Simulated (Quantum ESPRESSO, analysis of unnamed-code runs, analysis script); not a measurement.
Records of electronic-structure calculations.

## MgAl2C2 (P-3m1):Mg_Al, transition levels from a 90-atom cell (Quantum ESPRESSO)

The cell holds 90 atoms: 19 Mg, 35 Al and 36 C. Its edges and angles: a = 10.124 Å, b = 10.124 Å, c = 11.545 Å, α = 90.0°, β = 90.0°, γ = 120.0°. It derives from MgAl2C2 (space group P-3m1). Nearest the centre at fractional (0.444, 0.556, 0.325): Mg43 at 0.05 Å, C45 at 2.10 Å, C15 at 2.11 Å, C55 at 2.11 Å, C44 at 2.29 Å, Al42 at 2.59 Å, Al52 at 2.59 Å, Al12 at 2.59 Å.

* method: Quantum ESPRESSO plane-wave DFT, PBEsol, GBRV 1.5 PBEsol potentials; relaxation of all atoms of a defect supercell (and 4 further levels or steps)
* program: Quantum ESPRESSO 7.5 and analysis script
* settings of one run: k points one point (1/4, 1/4, 1/4), cutoff 544.228 eV, 224 bands, valence C: 4.0, Mg: 10.0, Al: 3.0 e, potential kinds C: us, Mg: us, Al: us, pp set GBRV 1.5 PBEsol, ecut scale 0.9, cell from relaxed with Quantum ESPRESSO at this level in an earlier run
* cost: 4 runs, 59 min in all on 4 MPI ranks of Arm Neoverse V1, shared host (the runs of this entry)
* notes: The program’s warnings: SCF correction compared to forces is large and the system is metallic, specify occupations. Of the steps between neighbouring charges, (0/−1) (-0.10 eV) lies outside the gap. Where such a step puts a carrier into a host band, it costs more at these k-points than at the band edge (no band-filling term is applied), and its value means little; where the carrier stays bound, the too small gap or a large relaxation puts the step outside. Keep in mind: PBEsol makes the gap too small and tends to spread out bound carriers; force components of up to 0.14 eV/Å remain in a run at the final settings.
* gap of the host: 1.70 eV
* formation energy at charge minus 1, Fermi level at the valence top, the exchanged atoms from their elements: 2.08 eV

With Quantum ESPRESSO, Mg_Al has no stable level inside the gap between charges −1 and 0 (the lowest state changes at (0/−1) -0.10 eV), in a gap of 1.70 eV. The largest correction, 0.094 eV at charge −1, is 0.099 eV from the point charge and -0.005 eV from the shift.

[Hosts, paths, dates, database ids (printed as entryN), source tags and the programs' standing remarks are cut or masked in the printed files.]
